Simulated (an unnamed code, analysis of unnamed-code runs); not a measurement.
# I_S-As_Re in monolayer ReS2: energy, spin and levels

We look for the structure, spin, formation energy and gap states of neutral I_S-As_Re in monolayer ReS2. Model: a cell of 48 host atoms with 1 S and 1 Re taken out and 1 I and 1 As put in.

Calculated with the unnamed code; plane-wave PAW DFT, PBE, LDA and PBEsol; supercells relaxed in a periodic cell with vacuum, the primitive cell and the final single points with the Coulomb interaction cut along the normal.

This is a report of a sequence of runs, with most program output left out.

**1. Starting point**

The cell holds 48 atoms: 15 Re, 31 S, 1 As and 1 I. Cell: a = 13.021 Å, b = 12.811 Å, c = 34.000 Å, α = 90.0°, β = 90.0°, γ = 118.8°. It derives from ReS2 (ReS2 monolayer (from P-1)), repeated 2×2×1. Vacuum lies along c. Nearest the centre at fractional (0.632, 0.685, 0.475): As40 at 1.18 Å, I46 at 1.18 Å, Re15 at 2.25 Å, Re37 at 2.31 Å, S41 at 2.59 Å, S42 at 2.62 Å, S44 at 2.96 Å, S47 at 2.97 Å.

Coordinates:

```xyz
48
Lattice="13.0210 0.0068 0.0000 -6.1859 11.2190 0.0000 0.0000 0.0000 34.0000" Properties=species:S:1:pos:R:3
Re    0.0020   -0.0021   16.9446
Re   -0.2663    4.9214   17.0554
Re    5.0224    2.3971   16.9860
Re    1.2238    2.5257   17.0140
S     3.0652    1.4318   15.8165
S     1.5978    4.4454   15.6463
S     4.6485    0.4773   18.3537
S     1.5215    0.6820   18.5699
S     3.1810    3.4909   18.1835
S    -0.0673    1.6443   15.2507
S    -0.1969    3.2751   18.7493
S    -1.7857    4.2373   15.4301
Re   -3.0909    5.6074   16.9446
Re   -3.3593   10.5309   17.0554
Re    1.9294    8.0066   16.9860
Re   -1.8691    8.1352   17.0140
S    -0.0277    7.0413   15.8165
S    -1.4952   10.0549   15.6463
S     1.5555    6.0868   18.3537
S    -1.5715    6.2915   18.5699
S     0.0881    9.1004   18.1835
S    -3.1603    7.2538   15.2507
S    -3.2899    8.8846   18.7493
S    -4.8787    9.8468   15.4301
Re    6.5125    0.0013   16.9446
Re    6.2442    4.9248   17.0554
Re   11.5329    2.4005   16.9860
Re    7.7344    2.5291   17.0140
S     9.5757    1.4352   15.8165
S     8.1083    4.4488   15.6463
S    11.1590    0.4807   18.3537
S     8.0320    0.6854   18.5699
S     9.6915    3.4944   18.1835
S     6.4432    1.6477   15.2507
S     6.3136    3.2785   18.7493
S     4.7248    4.2408   15.4301
Re    3.4196    5.6108   16.9446
Re    3.1513   10.5343   17.0554
Re    8.4399    8.0100   16.9860
As    4.6414    8.1386   17.0140
S     6.4828    7.0447   15.8165
S     5.0153   10.0583   15.6463
S     8.0660    6.0902   18.3537
S     4.9390    6.2949   18.5699
S     6.5986    9.1039   18.1835
I     3.3502    7.2572   15.2507
S     3.2206    8.8880   18.7493
S     1.6318    9.8503   15.4301
```

The cell's shortest repeat is 12.8 Å.

**2. The perfect sheet**

One layer is cut from the bulk crystal and relaxed, atoms and in-plane cell, with the Coulomb interaction cut along the normal so that the layer doesn't feel its images.

cell/input.yaml reads:

```yaml
crystal:
  lattice:
    - [6.503301, 0.0, 0.0]
    - [-3.092483, 5.602696, 0.0]
    - [0.0, 0.0, 27.474152]
  atoms:
    - { symbol: Re, position: [0.0, 0.0, 0.4982485] }
    - { symbol: Re, position: [0.375957, 0.8767373, 0.5017269] }
    - { symbol: Re, position: [0.9747535, 0.4268633, 0.4995333] }
    - { symbol: Re, position: [0.4012023, 0.4498683, 0.5004403] }
    - { symbol: S, position: [0.5923179, 0.2553675, 0.456875] }
    - { symbol: S, position: [0.6208285, 0.7909729, 0.4508607] }
    - { symbol: S, position: [0.7550641, 0.0857218, 0.5491285] }
    - { symbol: S, position: [0.291657, 0.120858, 0.5566889] }
    - { symbol: S, position: [0.7836173, 0.6213516, 0.5431039] }
    - { symbol: S, position: [0.1274601, 0.2916393, 0.4367742] }
    - { symbol: S, position: [0.2484437, 0.5851185, 0.5632258] }
    - { symbol: S, position: [0.0842409, 0.7559072, 0.4433164] }
  periodic: [true, true, false]
basis:
  ecutwfc: 420
  xc_grid: 2
hamiltonian:
  xc: pbe
kpoints:
  mp_grid: { grid: [6, 6, 1] }
scf:
  occupations: { method: fermi_dirac, width: 0.02 }
  max_iter: 80
relax:
  f_tol: 0.005
  max_steps: 60
  cell: {}
output:
  forces: true
checkpoint:
  write: "../cell.run"
  compress: false
  write_wavefunctions: false
  write_every: 100000
```

Run with:

```
$ dft run input.yaml --threads 4 --pin off --max-ram 9420MiB --backend cpu --events-out ev --progress --plain --runs-dir out
```

It took 3 min on 4 threads of Arm Neoverse V2, shared host; peak memory 2.4 GiB.

The in-plane vectors went from 6.503 and 6.400 Å, as in the bulk, to 6.511 and 6.406 Å; the layer is 3.50 Å thick between its outer atoms.

**3. Does the sheet stay flat and symmetric?**

The defect-free supercell is relaxed from atoms displaced by 0.08 Å at random. A buckling or a charge-density wave of the sheet itself would otherwise be counted to the defect.

pristine.relax/input.yaml reads:

```yaml
crystal:
  lattice:
    - [13.0210222512, 0.0068355017, 0.0]
    - [-6.1859342996, 11.2190024222, 0.0]
    - [0.0, 0.0, 15.0]
  atoms:
    - { symbol: Re, position: [6.83451e-05, -0.0001855903, 0.4963092777] }
    - { symbol: Re, position: [0.1878935095, 0.4385527229, 0.503690694] }
    - { symbol: Re, position: [0.4870798036, 0.213366466, 0.4990681136] }
    - { symbol: Re, position: [0.2008819414, 0.2250006315, 0.500931857] }
[... 38 atom lines left out ...]
    - { symbol: S, position: [0.8771021073, 0.5423164103, 0.5902498141] }
    - { symbol: S, position: [0.6456842086, 0.5606999276, 0.6046616081] }
    - { symbol: S, position: [0.8920105918, 0.8109246292, 0.5789009333] }
    - { symbol: S, position: [0.5644360939, 0.6465206603, 0.3833770041] }
    - { symbol: S, position: [0.623525739, 0.7918464718, 0.6166229959] }
    - { symbol: S, position: [0.5422775547, 0.8776671403, 0.3953384768] }
basis:
  ecutwfc: 420
  xc_grid: 2
hamiltonian:
  xc: pbe
kpoints:
  mp_grid: { grid: [1, 1, 1] }
scf:
  occupations: { method: fermi_dirac, width: 0.01 }
  max_iter: 80
output:
  forces: true
relax:
  f_tol: 0.015
  max_steps: 100
  random_displacement: { amplitude: 0.08, seed: 5526 }
```

Elapsed: 49 s, on 4 threads; peak memory 2.1 GiB.

At the zone centre alone the symmetric supercell lies within 12 meV an atom of the primitive cell's dense mesh.

It ends 0.006 eV below the symmetric cell, so the symmetric sheet is kept as the host.

**4. Band edges against the vacuum level**

With the interaction cut along the normal, the potential far from the sheet is the zero of energy, so band edges and defect states of different cells share one scale, as long as a cell has no dipole along the normal.

host/input.yaml reads:

```yaml
crystal:
  lattice:
    - [6.5105111256, 0.0034177509, 0.0]
    - [-3.0929671498, 5.6095012111, 0.0]
    - [0.0, 0.0, 34.0]
  atoms:
    - { symbol: Re, position: [0.0001366902, -0.0003711805, 0.4983717402] }
    - { symbol: Re, position: [0.3757870189, 0.8771054458, 0.5016282474] }
    - { symbol: Re, position: [0.9741596073, 0.426732932, 0.4995888736] }
    - { symbol: Re, position: [0.4017638828, 0.450001263, 0.5004111134] }
    - { symbol: S, position: [0.591902785, 0.2548850052, 0.4651908443] }
    - { symbol: S, position: [0.6217197252, 0.7921017554, 0.4601839704] }
    - { symbol: S, position: [0.7542042147, 0.0846328207, 0.5398160945] }
    - { symbol: S, position: [0.2913684172, 0.1213998551, 0.5461742389] }
    - { symbol: S, position: [0.7840211836, 0.6218492585, 0.5348092353] }
    - { symbol: S, position: [0.1288721878, 0.2930413207, 0.4485486783] }
    - { symbol: S, position: [0.2470514781, 0.5836929436, 0.5514513217] }
    - { symbol: S, position: [0.0845551094, 0.7553342806, 0.4538257986] }
  periodic: [true, true, false]
basis:
  ecutwfc: 420
  xc_grid: 2
hamiltonian:
  xc: pbe
kpoints:
  mp_grid: { grid: [2, 2, 1] }
  band_path: { path: [VBM, CBM], npoints: 1 }
scf:
  occupations: { method: fixed }
  max_iter: 80
output:
  forces: true
  eigenvalues: true
  write_potential: true
  volumetric_format: npy
```

Elapsed: 62 s, on 4 threads; peak memory 2.3 GiB.

The band edges were searched for over the zone, on the density of this mesh. The valence top lies 5.81 eV and the conduction bottom 4.39 eV below the vacuum level: a gap of 1.42 eV.

**5. Relaxing the neutral defect**

Atoms start from random displacements, so no symmetry is imposed. The relaxation runs in a plain periodic cell, 17 Å high against 34 Å with the cut-off, with 14 Å between the perfect sheet and its image; that is cheaper, but a defect with a dipole feels the field of its images there. The electron count is odd, and the moment is held at 1 μB.

q0_M1.relax/input.yaml reads:

```yaml
crystal:
  lattice:
    - [13.02102225, 0.0068355, 0.0]
    - [-6.1859343, 11.21900242, 0.0]
    - [0.0, 0.0, 17.0]
  atoms:
    - { symbol: Re, position: [6.835e-05, -0.00018559, 0.49674348] }
    - { symbol: Re, position: [0.18789351, 0.43855272, 0.50325649] }
    - { symbol: Re, position: [0.4870798, 0.21336647, 0.49917775] }
    - { symbol: Re, position: [0.20088194, 0.22500063, 0.50082223] }
    - { symbol: S, position: [0.29595139, 0.1274425, 0.43038169] }
    - { symbol: S, position: [0.31085986, 0.39605088, 0.42036794] }
    - { symbol: S, position: [0.37710211, 0.04231641, 0.57963219] }
    - { symbol: S, position: [0.14568421, 0.06069993, 0.59234848] }
[... 36 atom lines left out ...]
    - { symbol: S, position: [0.89201059, 0.81092463, 0.56961847] }
    - { symbol: I, position: [0.56443609, 0.64652066, 0.39709736] }
    - { symbol: S, position: [0.62352574, 0.79184647, 0.60290264] }
    - { symbol: S, position: [0.54227755, 0.87766714, 0.4076516] }
basis:
  ecutwfc: 420
  xc_grid: 2
hamiltonian:
  xc: pbe
kpoints:
  mp_grid: { grid: [1, 1, 1] }
magnetization:
  spin_polarized: true
  initial_magnetization: 1
  spin_locking: { lock_magnetization: hard }
scf:
  occupations: { method: fixed }
  max_iter: 80
output:
  forces: true
relax:
  f_tol: 0.02
  max_steps: 80
  random_displacement: { amplitude: 0.03, seed: 5476 }
```

The job ended after 7.7 min (4 threads; peak memory 3.8 GiB).

In the next tables energies count from the displaced start, and moves from the positions in the input.

The steps of the relaxation:

| step | energy less that of the first step (eV) | largest force component (eV/Å) |
| --- | --- | --- |
| 1 | 0.0000 | 13.3525 |
| 2 | -3.0519 | 5.4997 |
| 3 | -4.4411 | 2.2238 |
| 4 | -5.1415 | 0.6077 |
| 5 | -5.3094 | 0.4184 |
| 6 | -5.2584 | 0.5806 |
| 7 | -5.3752 | 0.0973 |
| 8 | -5.3623 | 0.2506 |
| 9 | -5.3826 | 0.0495 |
| 10 | -5.3829 | 0.0259 |
| 11 | -5.3832 | 0.0071 |

Relaxation steps 6, 8 were tried and not accepted.

The atoms that moved most (Å, from the sites as typed, ahead of the random displacement, the mean shift of all atoms taken out):

| atom | dx | dy | dz | length |
| --- | --- | --- | --- | --- |
| I46 | -0.071 | -0.104 | -0.729 | 0.740 |
| As40 | 0.357 | -0.093 | 0.293 | 0.471 |
| S45 | 0.203 | 0.032 | 0.214 | 0.297 |
| S42 | -0.107 | -0.064 | 0.209 | 0.243 |
| S44 | -0.044 | -0.192 | 0.086 | 0.215 |
| Re38 | -0.144 | 0.143 | 0.003 | 0.203 |
| Re15 | 0.020 | 0.054 | -0.163 | 0.173 |
| S47 | 0.032 | 0.098 | -0.123 | 0.160 |

The atoms nearest to the centre after the run:

| atom | distance (Å) |
| --- | --- |
| As40 | 1.587 |
| I46 | 1.843 |
| Re15 | 2.184 |
| Re37 | 2.326 |
| S42 | 2.493 |
| S41 | 2.692 |
| S47 | 2.902 |
| S44 | 3.116 |

Among the bonds that opened: I46–As40 2.36 to 3.39 Å.

With the common shift of the atoms taken out, the largest displacement is 0.74 Å, and the sheet with its defect is 0.77 Å thicker than the perfect one.

**6. Energies and states on the vacuum scale**

Single points with the cut-off give energies without the images along the normal, and levels against the vacuum; the images in the plane remain.

The cell differs from the one that the last finished run ended in (c 17.000 → 34.000 Å).

q0_M1.point.pbe/input.yaml reads:

```yaml
crystal:
  lattice:
    - [13.02102225, 0.0068355, 0.0]
    - [-6.1859343, 11.21900242, 0.0]
    - [0.0, 0.0, 34.0]
  atoms:
    - { symbol: Re, position: [-0.00354118, -0.00194607, 0.50103447] }
    - { symbol: Re, position: [0.18929413, 0.43951761, 0.50062489] }
[... 12 atom lines left out ...]
    - { symbol: Re, position: [0.49116764, 0.71823991, 0.4948828] }
[... 21 atom lines left out ...]
    - { symbol: Re, position: [0.4975443, 0.4947699, 0.49551743] }
[... 2 atom lines left out ...]
    - { symbol: As, position: [0.72457282, 0.71671244, 0.50911401] }
    - { symbol: S, position: [0.80085889, 0.62263518, 0.46677642] }
    - { symbol: S, position: [0.80017262, 0.8903446, 0.46640834] }
[... 3 atom lines left out ...]
    - { symbol: I, position: [0.55480077, 0.63729949, 0.42718509] }
[... 1 atom line left out ...]
    - { symbol: S, position: [0.54361888, 0.8870993, 0.45205131] }
  periodic: [true, true, false]
basis:
  ecutwfc: 420
  xc_grid: 2
hamiltonian:
  xc: pbe
kpoints:
  mp_grid: { grid: [1, 1, 1] }
magnetization:
  spin_polarized: true
  initial_magnetization: 1
  spin_locking: { lock_magnetization: hard }
scf:
  occupations: { method: fixed }
  max_iter: 80
output:
  forces: true
  eigenvalues: true
  eigenstates: { localisation: true }
  populations: true
  band_densities: [{ bands: [v1, v1] }, { bands: [c1, c1] }]
  write_density: true
  write_potential: true
  volumetric_format: npy
checkpoint:
  write: "../q0_M1.point.pbe.run"
  compress: false
  write_wavefunctions: false
  write_every: 100000
```

It took 3.9 min on 4 threads; peak memory 7.5 GiB; 16 min of CPU time.

With the cut-off the largest force on the relaxed structure is 0.010 eV/Å, so the structure stays at rest.

From eigenstates.tsv, first k-point; energies on the run's zero. The participation number counts the atoms that a state is spread over, of 48; bands count from 0.

| spin | band | energy (eV) | occupation | participation | largest share on | share |
| --- | --- | --- | --- | --- | --- | --- |
| down | 215 | -6.051 | 1.00 | 24.6 | Re4 | 0.09 |
| down | 216 | -5.995 | 1.00 | 35.2 | Re2 | 0.06 |
| down | 217 | -5.898 | 1.00 | 28.7 | Re28 | 0.07 |
| down | 218 | -5.854 | 1.00 | 36.0 | Re13 | 0.05 |
| down | 219 | -5.679 | 1.00 | 20.6 | Re38 | 0.14 |
| down | 220 | -5.360 | 1.00 | 12.2 | I46 | 0.15 |
| down | 221 | -4.737 | 0.00 | 7.5 | Re37 | 0.30 |
| down | 222 | -4.537 | 0.00 | 10.8 | Re38 | 0.21 |
| down | 223 | -4.292 | 0.00 | 25.7 | Re14 | 0.07 |
| down | 224 | -4.062 | 0.00 | 9.1 | Re37 | 0.21 |
| down | 225 | -4.003 | 0.00 | 20.1 | Re14 | 0.11 |
| up | 216 | -6.009 | 1.00 | 35.6 | Re2 | 0.05 |
| up | 217 | -5.915 | 1.00 | 30.4 | Re28 | 0.07 |
| up | 218 | -5.866 | 1.00 | 36.1 | Re13 | 0.05 |
| up | 219 | -5.697 | 1.00 | 23.4 | Re38 | 0.10 |
| up | 220 | -5.511 | 1.00 | 13.7 | I46 | 0.14 |
| up | 221 | -5.141 | 1.00 | 6.5 | Re37 | 0.28 |
| up | 222 | -4.588 | 0.00 | 11.1 | Re38 | 0.24 |
| up | 223 | -4.308 | 0.00 | 26.0 | Re14 | 0.07 |
| up | 224 | -4.167 | 0.00 | 6.7 | Re37 | 0.25 |
| up | 225 | -4.026 | 0.00 | 19.7 | Re14 | 0.11 |
| up | 226 | -3.964 | 0.00 | 27.6 | Re14 | 0.07 |

Under PBE at the zone centre alone, the highest filled state is spin up, spread over 6 of 48 atoms, and the lowest empty one, 0.40 eV above it, is spin down, spread over 8 of 48 atoms.

Löwdin populations of the atoms near the centre, and their excess over far atoms of the same element, which can also hold differences between inequivalent host sites (the log counts sites from 0):

| atom | distance from the centre (Å) | electrons | excess |
| --- | --- | --- | --- |
| As40 | 1.59 | 14.513 | - |
| I46 | 1.84 | 16.972 | - |
| Re15 | 2.18 | 14.501 | 0.032 |
| Re37 | 2.33 | 14.511 | 0.042 |
| S42 | 2.49 | 6.215 | 0.104 |
| S41 | 2.69 | 6.214 | 0.103 |
| S47 | 2.90 | 6.091 | -0.021 |
| S44 | 3.12 | 6.117 | 0.005 |

The largest moments in the atoms' spheres: Re37 0.31, Re15 0.28, Re38 -0.04, S47 0.03, S44 0.02, S17 0.02 μB.

Spin density in the ca plane at fractional y = 0.685, through the centre, with atoms of Re and S and As within 0.45 Å of it.

Values in units of 1e-2 e/Å³, 13 rows by 16 columns, each cell a mean:
```
 0.0  0.0  0.0  0.0  0.0  0.0  0.0  0.0  0.0  0.0  0.0  0.0  0.0  0.0  0.0  0.0
 0.0  0.0  0.0  0.0  0.0  0.0  0.0  0.0  0.1  0.0  0.0  0.0  0.0  0.0  0.0  0.0
 0.0  0.0  0.0  0.0  0.0  0.0  0.0  0.0  0.0  0.2  0.1  0.0  0.0  0.0  0.0  0.0
 0.0  0.0  0.0  0.0  0.0  0.0  0.0  0.0 -0.1  0.4  0.4  0.0  0.0  0.0  0.0  0.0
 0.0  0.0  0.0  0.0  0.0  0.0  0.1  0.0 -0.4 -0.2  0.0  0.0  0.0  0.0  0.0  0.0
 0.0  0.0  0.0  0.0  0.0  0.0  0.0 -0.1  1.7  1.4  0.0  0.0  0.0  0.0  0.0  0.0
 0.0  0.0  0.0  0.0  0.0  0.0 -0.1  1.3  8.0  1.8  0.1  0.0  0.0  0.0  0.0  0.0
 0.0  0.0  0.0  0.0  0.0  0.0  0.0  0.7  3.4  4.0  0.0  0.0  0.0  0.0  0.0  0.0
 0.0  0.0  0.0  0.0  0.0  0.0  0.0  0.0  0.1  0.1  0.0  0.0  0.0  0.0  0.0  0.0
 0.0  0.0  0.0  0.0  0.0  0.0  0.0  0.0  0.5  0.1  0.0  0.0  0.0  0.0  0.0  0.0
 0.0  0.0  0.0  0.0  0.0  0.0  0.0  0.0  0.1  0.1  0.0  0.0  0.0  0.0  0.0  0.0
 0.0  0.0  0.0  0.0  0.0  0.0  0.0  0.0  0.0  0.0  0.0  0.0  0.0  0.0  0.0  0.0
 0.0  0.0  0.0  0.0  0.0  0.0  0.0  0.0  0.0  0.0  0.0  0.0  0.0  0.0  0.0  0.0
```
Columns run along c (16.0 Å, from fractional 0.24 to 0.71 of the cell), rows up along a (13.0 Å). Atoms in or near the plane, at fractional coordinates: Re at (0.49, 0.49), Re at (0.50, 0.20), S at (0.45, 0.06), Re at (0.50, 0.99), As at (0.51, 0.72).

Electrostatic potential energy in the ca plane at fractional y = 0.685, through the centre, with atoms of Re and S and As within 0.45 Å of it. With pseudopotentials it is smooth inside the atoms' cores, unlike the true potential.

Ten even steps from '0' (-36 eV) to '9' (0 eV), each cell a mean:
```
99999999999999999999984000027999999999999999
99999999999999999999986300168999999999999999
99999999999999999999877766789999999999999999
99999999999999999998522688999999999999999999
99999999999999999998633677889999999999999999
99999999999999999999887644457999999999999999
99999999999999999999998548836899999999999999
99999999999999999989998546536899999999999999
99999999999999986445789875578999999999999999
99999999999999863443488888888899999999999999
99999999999999863443477656789999999999999999
99999999999999986545773000378999999999999999
99999999999999999888861000068999999999999999
99999999999999999999974101479999999999999999
99999999999999999999877667889999999999999999
99999999999999999997413689999999999999999999
99999999999999999997312688999999999999999999
99999999999999999999766655789999999999999999
99999999999999999999986100168999999999999999
99999999999999999999884000047899999999999999
99999999999999999975456311268899999999999999
99999999999999999830005766788889999999999999
99999999999999999841015644678889999999999999
99999999999999999987675100048999999999999999
```
Columns run along c (16.0 Å, from fractional 0.24 to 0.71 of the cell; values clipped at the 3rd and 97th percentile), rows up along a (13.0 Å). Atoms in or near the plane, at fractional coordinates: Re at (0.49, 0.49), Re at (0.50, 0.20), S at (0.45, 0.06), Re at (0.50, 0.99), As at (0.51, 0.72).

[end of part 1 of 2]

[Logs are printed without paths, hosts, clocks, repeated set-up lines and the standing remarks that a program may print on its own settings, such as how far it seeks lower states.]

[Hosts, paths, dates, database ids (printed as entryN), source tags and the programs' standing remarks are cut or masked in the printed files.]

[Maps of the electrostatic potential energy from the unnamed code leave out the sawtooth potential of an applied field or a dipole correction, so their vacuum need not be flat.]
